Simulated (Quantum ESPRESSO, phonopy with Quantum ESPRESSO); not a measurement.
**KF (Carobbiite): linear response and finite displacements**

Aim: phonons of KF (Carobbiite) by perturbation theory and by displaced supercells.

Main program and level: Quantum ESPRESSO 7.5; DFT PBE, scalar-relativistic, plane waves, GBRV ultrasoft pseudopotentials.

Most raw output is cut from this account.

**1. The structure**

It takes space group Fm-3m (No. 225, cubic). The conventional cell has a = 5.344 Å, b = 5.344 Å, c = 5.344 Å, α = 90.00°, β = 90.00°, γ = 90.00°. K has 6 F at 2.67 Å nearest. Nearest to F lie 6 K at 2.67 Å. Farther neighbours and most contacts between anions are not listed.

**2. A probe with smearing**

Before anything dear is run, a loose run with smearing shows whether this is a metal and how far the cell is from rest.

probe.in

```
 &control
    calculation='scf',
    prefix='x',
    outdir='./tmp',
    pseudo_dir='./pseudo',
    tprnfor=.true.,
    tstress=.true.,
    verbosity='high',
 /
 &system
    ibrav=2,
    celldm(1)=10.09812949,
    nat=2,
    ntyp=2,
    ecutwfc=45.0,
    ecutrho=270.0,
    occupations='smearing',
    smearing='gaussian',
    degauss=0.01,
 /
 &electrons
    conv_thr=1.0d-07,
    mixing_beta=0.7,
    electron_maxstep=100,
 /
ATOMIC_SPECIES
 K      39.0983  K.upf
 F      18.9984  F.upf
ATOMIC_POSITIONS crystal
 K      0.000000000   0.000000000   0.000000000
 F      0.500000000   0.500000000   0.500000000
K_POINTS automatic
 6 6 6 0 0 0
```

Run with:

```console
OMP_NUM_THREADS=1 mpirun -n 2 pw.x -nk 2 -in probe.in > probe.out
```

Elapsed: 2.8 s, on 2 MPI ranks of Arm Neoverse V2, shared host.

This step gave:

```
volume per atom   : 19.07 Å³
pressure          : 1.107 GPa
gap on the k-mesh : 6.175 eV
```

A gap of 6.2 eV opens on this mesh, so the crystal is taken as an insulator; the start stands at 1.1 GPa.

**3. Relaxing the cell and atoms**

Frequencies change by per cents with a per cent of volume, so the structure is first brought to rest at this level of theory.

relax.in

```
 &control
    calculation='vc-relax',
    prefix='x',
    outdir='./tmp',
    pseudo_dir='./pseudo',
    tprnfor=.true.,
    tstress=.true.,
    forc_conv_thr=2.0d-05,
    etot_conv_thr=1.0d-07,
    nstep=40,
 /
 &system
    ibrav=2,
    celldm(1)=10.09812949,
    nat=2,
    ntyp=2,
    ecutwfc=45.0,
    ecutrho=270.0,
    occupations='fixed',
    nbnd=10,
 /
 &electrons
    conv_thr=1.0d-11,
    mixing_beta=0.7,
    electron_maxstep=100,
 /
 &ions
 /
 &cell
    press_conv_thr=0.1,
 /
ATOMIC_SPECIES
 K      39.0983  K.upf
 F      18.9984  F.upf
ATOMIC_POSITIONS crystal
 K      0.000000000   0.000000000   0.000000000
 F      0.500000000   0.500000000   0.500000000
K_POINTS automatic
 6 6 6 0 0 0
```

Run with:

```console
OMP_NUM_THREADS=1 mpirun -n 2 pw.x -nk 2 -in relax.in > relax.out
```

Run time: 18 s. Hardware: 2 MPI ranks.

Relaxation path:

| step | energy less that of the first step (eV) | largest force (eV/Å) | pressure (GPa) | volume (Å³) |
| --- | --- | --- | --- | --- |
| 1 | 0.0000 | 0.0000 | 1.10 | 38.15 |
| 2 | -0.0013 | 0.0000 | 0.89 | 38.36 |
| 3 | -0.0025 | 0.0000 | 0.66 | 38.60 |
| 4 | -0.0036 | 0.0000 | 0.33 | 38.96 |
| 5 | -0.0039 | 0.0000 | 0.01 | 39.32 |
| 6 | -0.0039 | 0.0000 | 0.00 | 39.33 |
| 7 | -0.0062 | 0.0000 | 0.10 | 39.33 |

| conventional cell, symmetrised | before | after | change |
| --- | --- | --- | --- |
| a (Å) | 5.344 | 5.398 | +1.0 % |
| b (Å) | 5.344 | 5.398 | +1.0 % |
| c (Å) | 5.344 | 5.398 | +1.0 % |
| volume (Å³/atom) | 19.07 | 19.66 | +3.1 % |

The relaxed structure:

```
K F
1.0
    -2.69909    0.00000    2.69909
     0.00000    2.69909    2.69909
    -2.69909    2.69909    0.00000
K F
1 1
Direct
  0.00000 0.00000 0.00000
  0.50000 0.50000 0.50000
```

The last row of the table of steps is pw.x's closing run on a basis chosen anew for the final cell, so its energy can jump.

Numbers from this step:

* volume per atom: 19.66 Å³
* pressure: 0.09800 GPa
* gap on the k-mesh: 6.019 eV

The volume changes by +3.1 % from the cell with which this run began.

**4. Ground state**

The response is built on this ground state, so it is converged far tighter than an energy would need. With a gap, occupations are fixed, which also allows the response to an electric field.

scf.in

```
 &control
    calculation='scf',
    prefix='x',
    outdir='./tmp',
    pseudo_dir='./pseudo',
    tprnfor=.true.,
    tstress=.true.,
 /
 &system
    ibrav=2,
    celldm(1)=10.20106928,
    nat=2,
    ntyp=2,
    ecutwfc=45.0,
    ecutrho=270.0,
    occupations='fixed',
    nbnd=10,
 /
 &electrons
    conv_thr=1.0d-12,
    mixing_beta=0.7,
    electron_maxstep=100,
 /
ATOMIC_SPECIES
 K      39.0983  K.upf
 F      18.9984  F.upf
ATOMIC_POSITIONS crystal
 K      0.000000000   0.000000000   0.000000000
 F      0.500000000   0.500000000   0.500000000
K_POINTS automatic
 6 6 6 0 0 0
```

Run with:

```console
OMP_NUM_THREADS=1 mpirun -n 2 pw.x -nk 2 -in scf.in > scf.out
```

It took 3.5 s on 2 MPI ranks.

The cell stands at 0.098 GPa, close enough for phonons.

**5. Phonons on a q mesh**

Linear response treats each wavevector in the unit cell, with no supercell; the 2×2×2 mesh fixes the range of the force constants to be had.

ph.in

```
phonons
 &inputph
    prefix='x',
    outdir='./tmp',
    fildyn='x.dyn',
    tr2_ph=1.0d-18,
    epsil=.true.,
    ldisp=.true.,
    nq1=2,
    nq2=2,
    nq3=2,
 /
```

Run with:

```console
OMP_NUM_THREADS=1 mpirun -n 2 ph.x -nk 2 -in ph.in > ph.out
```

Run time: 1.8 min. Hardware: 2 MPI ranks; 3.7 min of CPU time.

Read from the output:

| Property | Result |
| --- | --- |
| miss of the charge sum rule | 0.004350 e |
| largest acoustic frequency at the zone centre before the sum rule | -3.02 cm⁻¹ |
| highest optical zone-centre mode (no LO-TO term) | 170.4 cm⁻¹ |
| lowest optical zone-centre mode | 170.4 cm⁻¹ |
| mean high-frequency dielectric constant | 1.960 |
| largest Born charge in size (third of the trace) | 1.132 e |
| lowest mode on the q mesh (acoustic ones at the zone centre apart) | 90.37 cm⁻¹ |

Frequencies (cm⁻¹) at each irreducible wavevector; negative means imaginary. Frequencies by wavevector:

```csv
q (fractions),star,mode 1,mode 2,mode 3,mode 4,mode 5,mode 6
0 0 0,1,-3.02,-3.02,-3.02,170.4,170.4,170.4
0 0 -0.5,4,106.5,106.5,159.2,159.2,189.6,249.6
0 -0.5 -0.5,3,90.37,90.37,165.1,178.5,178.5,196.5
```

Born charge (rows field, columns displacement), before the sum rule (e), principal values of the symmetric part by kind of site:

| atom | atoms with these values | low | middle | high | mean |
| --- | --- | --- | --- | --- | --- |
| K1 | 1 | 1.13 | 1.13 | 1.13 | 1.13 |
| F2 | 1 | -1.13 | -1.13 | -1.13 | -1.13 |

In full for K1:

```
1.13 0.00 0.00
0.00 1.13 0.00
0.00 0.00 1.13
```

High-frequency dielectric tensor:

```
1.96 0.00 0.00
0.00 1.96 0.00
0.00 0.00 1.96
```

The acoustic modes at Γ come out as far as 3.0 cm⁻¹ from zero, where they should vanish, a small numerical error; the Born charges miss their sum rule by 0.0044 e, which is good.

**6. Force constants in real space**

The dynamical matrices of the mesh are Fourier-transformed to force constants in real space, after the long-range dipole part is taken out.

q2r.in

```
 &input
    fildyn='x.dyn',
    zasr='crystal',
    flfrc='x.fc',
 /
```

Run with:

```console
q2r.x < q2r.in > q2r.out
```

Run time: 0.48 s. Hardware: 1 thread.

**7. Interpolated phonon bands**

From the force constants any wavevector is cheap; points of the mesh come back as solved, but for the sum rule and, in polar crystals, the LO-TO term at Γ; the rest is interpolation.

matdyn.in

```
 &input
    asr='crystal',
    flfrc='x.fc',
    flfrq='x.freq',
    flvec='x.modes',
    q_in_band_form=.true.,
    q_in_cryst_coord=.true.,
 /
8
  0.0000000   0.0000000   0.0000000  12  ! GAMMA
  0.0000000   0.5000000   0.5000000  12  ! X
  0.0000000   0.6250000   0.3750000   1  ! U
 -0.3750000   0.3750000  -0.0000000  12  ! K
  0.0000000   0.0000000   0.0000000  12  ! GAMMA
  0.0000000   0.5000000   0.0000000  12  ! L
 -0.2500000   0.5000000   0.2500000  12  ! W
  0.0000000   0.5000000   0.5000000   1  ! X
```

Run with:

```console
matdyn.x -in matdyn.in > matdyn.out
```

The job ended after 0.53 s (1 thread).

This step gave:

* lowest frequency on the path: 0 cm⁻¹

Matdyn.x, sum rule crystal. Phonon branches along the path, in cm⁻¹:

```csv
point,branch 1,branch 2,branch 3,branch 4,branch 5,branch 6
Γ,0,0,0,170,170,305
halfway,70,70,132,179,179,255
X,90,90,165,178,178,196
halfway,92,107,161,176,182,196
U,97,139,149,169,191,194
jump to K,97,139,149,169,191,194
halfway,84,91,132,154,184,268
Γ,0,0,0,170,170,305
halfway,74,74,118,166,166,286
L,106,106,159,159,190,250
halfway,107,120,164,168,179,223
W,128,134,134,171,190,190
halfway,105,109,157,176,183,195
X,90,90,165,178,178,196
```

All branches are real along the path.

**8. Density of states**

Sums over the zone need many more wavevectors than were solved, so the interpolation is sampled on a dense mesh.

matdyn.in

```
 &input
    asr='crystal',
    flfrc='x.fc',
    dos=.true.,
    fldos='x.dos',
    nk1=14,
    nk2=14,
    nk3=14,
    deltaE=1.0,
 /
```

Run with:

```console
matdyn.x -in matdyn.in > matdyn.out
```

Run time: 2.2 s. Hardware: 1 thread.

This step gave:

* share of modes beyond 3i cm⁻¹ on the dense interpolated mesh: 0
* zero-point energy per atom: 28.81 meV
* heat capacity at 300 K: 23.73 J/(mol atoms K)
* vibrational entropy at 300 K: 34.44 J/(mol atoms K)

The phonon density of states has structure finer than the step of the table below, so its rows give means over 10 cm⁻¹, whole bins alone (the curve runs from 0 to 304 cm⁻¹). Peaks (cm⁻¹: height): total 106.0: 0.0787, 160.0: 0.0739, 170.0: 0.0959, 180.0: 0.0858, 198.0: 0.0208; F 160.0: 0.0489, 170.0: 0.0630, 180.0: 0.0561, 198.0: 0.0197; K 106.0: 0.0709, 154.0: 0.0331, 170.0: 0.0329, 180.0: 0.0297.

Tetrahedra. Phonon density of states against wavenumber; means over each step; values in 1/cm⁻¹/cell:

```
wavenumber (cm⁻¹)    total        F        K
               10   4.7e-5   1.5e-5   3.3e-5
               20   2.2e-4   7.4e-5   1.5e-4
               30   9.5e-4   3.0e-4   6.5e-4
               40  0.00208   6.4e-4  0.00145
               50  0.00357  0.00105  0.00252
               60  0.00585  0.00163  0.00421
               70  0.00937  0.00245  0.00692
               80   0.0153  0.00369   0.0116
               90   0.0298  0.00660   0.0231
              100   0.0519  0.00831   0.0436
              110   0.0470  0.00532   0.0417
              120   0.0271  0.00363   0.0235
              130   0.0195  0.00309   0.0164
              140  0.00975  0.00222  0.00753
              150   0.0372   0.0144   0.0228
              160   0.0655   0.0392   0.0263
              170   0.0752   0.0503   0.0249
              180   0.0739   0.0503   0.0236
              190   0.0272   0.0214  0.00575
              200   0.0157   0.0149   8.2e-4
              210   0.0123   0.0117   6.1e-4
              220   0.0116   0.0108   8.2e-4
              230   0.0115   0.0104  0.00110
              240   0.0116   0.0102  0.00142
              250   0.0108  0.00912  0.00169
              260  0.00805  0.00632  0.00173
              270  0.00641  0.00478  0.00162
              280  0.00505  0.00363  0.00142
              290  0.00365  0.00255  0.00110
```

Harmonic thermodynamic functions per atom, summed over the density of states scaled to three modes an atom; melting is ignored. Thermodynamic functions:

```
T (K)  F_vib (meV/atom)  S (J/mol-atom/K)  C_V (J/mol-atom/K)
    0             28.81                 0                   0
   50             28.42             2.912               7.213
  100             24.79             11.25               16.69
  200              5.48             25.07               22.34
  300            -25.63             34.44               23.73
  400            -65.07             41.35               24.25
  500            -110.8             46.79               24.49
  600            -161.7             51.27               24.63
  700            -216.9             55.07               24.71
  800            -275.7             58.37               24.77
  900            -337.7             61.29                24.8
 1000            -402.6             63.91               24.83
```

At 300 K the heat capacity has reached 95 % of the Dulong-Petit value.

**9. Modes with the sum rule**

A rigid shift of the crystal must cost nothing, but grids and finite bases break this; the acoustic sum rule is imposed before the matrix is diagonalised again. With Born charges the intensities follow, and the static dielectric tensor.

dynmat.in

```
 &input
    fildyn='x.dyn1',
    asr='simple',
    fileig='dynmat.eig',
    lperm=.true.,
 /
```

Run with:

```console
dynmat.x -in dynmat.in > dynmat.out
```

The job ended after 0.47 s (1 thread).

This step gave:

```yaml
mean_static_dielectric_constant: 6.260
```

Unit eigenvectors of the mass-weighted matrix after the sum rule; no LO-TO term. Modes at Γ, with each element's share of the kinetic energy:

| mode | frequency (cm⁻¹) | symmetry | K % | F % |
| --- | --- | --- | --- | --- |
| 1 | 0.0 | acoustic | 67 | 33 |
| 2 | 0.0 | acoustic | 67 | 33 |
| 3 | 0.0 | acoustic | 67 | 33 |
| 4 | 170.4 | T1u | 33 | 67 |
| 5 | 170.4 | T1u | 33 | 67 |
| 6 | 170.4 | T1u | 33 | 67 |

Displacements in mode 4 (170.4 cm⁻¹), the largest set to 1:
```
K1  -0.49  0.00  0.00
F2   1.00  0.00  0.00
```

Degenerate modes summed, no LO-TO term. Infrared lines, with heights relative to the strongest:

```
position (cm⁻¹)  lines merged  label  IR intensity, relative
            170             3    T1u                     100
```

Static dielectric tensor (ions relaxed, fixed cell):

```
6.26 0.00 0.00
0.00 6.26 0.00
0.00 0.00 6.26
```

The rule moves no optical mode by more than 0.1 cm⁻¹.

**10. Sum rules set otherwise: a sum rule for molecules or wires on a crystal**

This rule also removes rotations, which suits molecules and not a crystal; it is tried to see the harm.

dynmat.in

```
 &input
    fildyn='x.dyn1',
    asr='zero-dim',
    fileig='dynmat.eig',
    lperm=.true.,
 /
```

Run with:

```console
dynmat.x -in dynmat.in > dynmat.out
```

Wall time 0.47 s (1 thread).

The run ended normally, but on settings that are not sound.

The fault: a sum rule for molecules or wires on a crystal; 2 optical modes are projected out to zero frequency, as if they were rotations, and the static dielectric tensor is spoilt.

For a crystal the rule has to be 'simple' or 'crystal'.

Zone-centre frequencies as printed; negative means imaginary. Modes:

```
mode  frequency (cm⁻¹)
   1                 0
   2                 0
   3                 0
   4                 0
   5                 0
   6             170.4
```

**11. Sum rules set otherwise (asr crystal)**

The rule can be imposed in more than one way; the choices should agree where the raw error is small.

dynmat.in

```
 &input
    fildyn='x.dyn1',
    asr='crystal',
    fileig='dynmat.eig',
    lperm=.true.,
 /
```

Run with:

```console
dynmat.x -in dynmat.in > dynmat.out
```

The job ended after 0.47 s (1 thread).

Read from the output:

```
mean static dielectric constant : 6.261
```

Zone-centre frequencies as printed; negative means imaginary. Modes:

```
mode  frequency (cm⁻¹)
   1                 0
   2                 0
   3                 0
   4             170.4
   5             170.4
   6             170.4
```

Against the first rule no mode moves by more than 0.1 cm⁻¹.

**12. Modes along a direction of q (1 0 0)**

A longitudinal polar mode sets up a macroscopic field that stiffens it; the term hangs on the direction from which q goes to zero.

dynmat.in

```
 &input
    fildyn='x.dyn1',
    asr='simple',
    fileig='dynmat.eig',
    q(1)=1.0,
    q(2)=0.0,
    q(3)=0.0,
 /
```

Run with:

```console
dynmat.x -in dynmat.in > dynmat.out
```

It took 0.47 s on 1 thread.

Read from the output:

```yaml
highest_mode_moved_by_the_lo_to_term: 304.6 cm⁻¹
```

Zone-centre frequencies as printed; negative means imaginary. Modes:

```csv
mode,frequency (cm⁻¹)
1,0
2,0
3,0
4,170.4
5,170.4
6,304.6
```

The field moves one mode, from 170 to 305 cm⁻¹; the others stay.

**13. The dispersion under another sum rule (asr all)**

The sum rule corrects the force constants themselves, so it can shift branches at any wavevector, low ones most.

matdyn.in

```
 &input
    asr='all',
    flfrc='x.fc',
    flfrq='x.freq',
    flvec='x.modes',
    q_in_band_form=.true.,
    q_in_cryst_coord=.true.,
 /
8
  0.0000000   0.0000000   0.0000000   8  ! GAMMA
  0.0000000   0.5000000   0.5000000   8  ! X
  0.0000000   0.6250000   0.3750000   1  ! U
 -0.3750000   0.3750000  -0.0000000   8  ! K
  0.0000000   0.0000000   0.0000000   8  ! GAMMA
  0.0000000   0.5000000   0.0000000   8  ! L
 -0.2500000   0.5000000   0.2500000   8  ! W
  0.0000000   0.5000000   0.5000000   1  ! X
```

Run with:

```console
matdyn.x -in matdyn.in > matdyn.out
```

Elapsed: 0.51 s, on 1 thread.

At the labelled points the branches move by no more than 0.1 cm⁻¹. The log warns that this rule wants the long-range part of the force constants stored apart (write_lr, read_lr) in a polar crystal, which was not done.

**14. Forces on displaced supercells**

Forces on all atoms of a supercell with one atom moved give a row of the force constants; symmetry keeps the number of cells small.

phonopy's generate_displacements, with the cell and distance of the script printed below, gave the displaced supercells; each was written as a pw.x input.

disp-001.in

```
 &control
    calculation='scf',
    prefix='x',
    outdir='./tmp',
    pseudo_dir='./pseudo',
    tprnfor=.true.,
 /
 &system
    ibrav=0,
    nat=16,
    ntyp=2,
    ecutwfc=45.0,
    ecutrho=270.0,
    occupations='fixed',
    nbnd=66,
 /
 &electrons
    conv_thr=1.0d-10,
    mixing_beta=0.7,
    electron_maxstep=100,
 /
ATOMIC_SPECIES
 K      39.0983  K.upf
 F      18.9984  F.upf
CELL_PARAMETERS angstrom
    -5.398173388    0.000000000    5.398173388
     0.000000000    5.398173388    5.398173388
    -5.398173388    5.398173388    0.000000000
ATOMIC_POSITIONS crystal
 K      0.002619800   0.000000000   0.000000000
 K      0.500000000   0.000000000   0.000000000
 K      0.000000000   0.500000000   0.000000000
 K      0.500000000   0.500000000   0.000000000
 K      0.000000000   0.000000000   0.500000000
 K      0.500000000   0.000000000   0.500000000
 K      0.000000000   0.500000000   0.500000000
 K      0.500000000   0.500000000   0.500000000
 F      0.250000000   0.250000000   0.250000000
 F      0.750000000   0.250000000   0.250000000
 F      0.250000000   0.750000000   0.250000000
 F      0.750000000   0.750000000   0.250000000
 F      0.250000000   0.250000000   0.750000000
 F      0.750000000   0.250000000   0.750000000
 F      0.250000000   0.750000000   0.750000000
 F      0.750000000   0.750000000   0.750000000
K_POINTS automatic
 3 3 3 0 0 0
```

Run with:

```console
OMP_NUM_THREADS=1 pw.x -in disp-001.in > disp-001.out
```

Wall time 3.9 min (1 thread).

Read from the output:

* gap on the k-mesh: 6.018 eV

**15. Forces on displaced supercells**

disp-002.in, as its differences from disp-001.in of step 14:

```diff
@@ -29,3 +29,3 @@
 ATOMIC_POSITIONS crystal
- K      0.002619800   0.000000000   0.000000000
+ K      0.000000000   0.000000000   0.000000000
  K      0.500000000   0.000000000   0.000000000
@@ -37,3 +37,3 @@
  K      0.500000000   0.500000000   0.500000000
- F      0.250000000   0.250000000   0.250000000
+ F      0.252619800   0.250000000   0.250000000
  F      0.750000000   0.250000000   0.250000000
```

Run with:

```console
OMP_NUM_THREADS=1 pw.x -in disp-002.in > disp-002.out
```

Run time: 3.6 min. Hardware: 1 thread.

[end of part 1 of 2]

[Host names and launcher messages were left out of these logs when they were recorded.]

[Logs are printed without paths, hosts, clocks, repeated set-up lines and the standing remarks that a program may print on its own settings, such as how far it seeks lower states.]

[Hosts, paths, dates, database ids (printed as entryN), source tags and the programs' standing remarks are cut or masked in the printed files.]
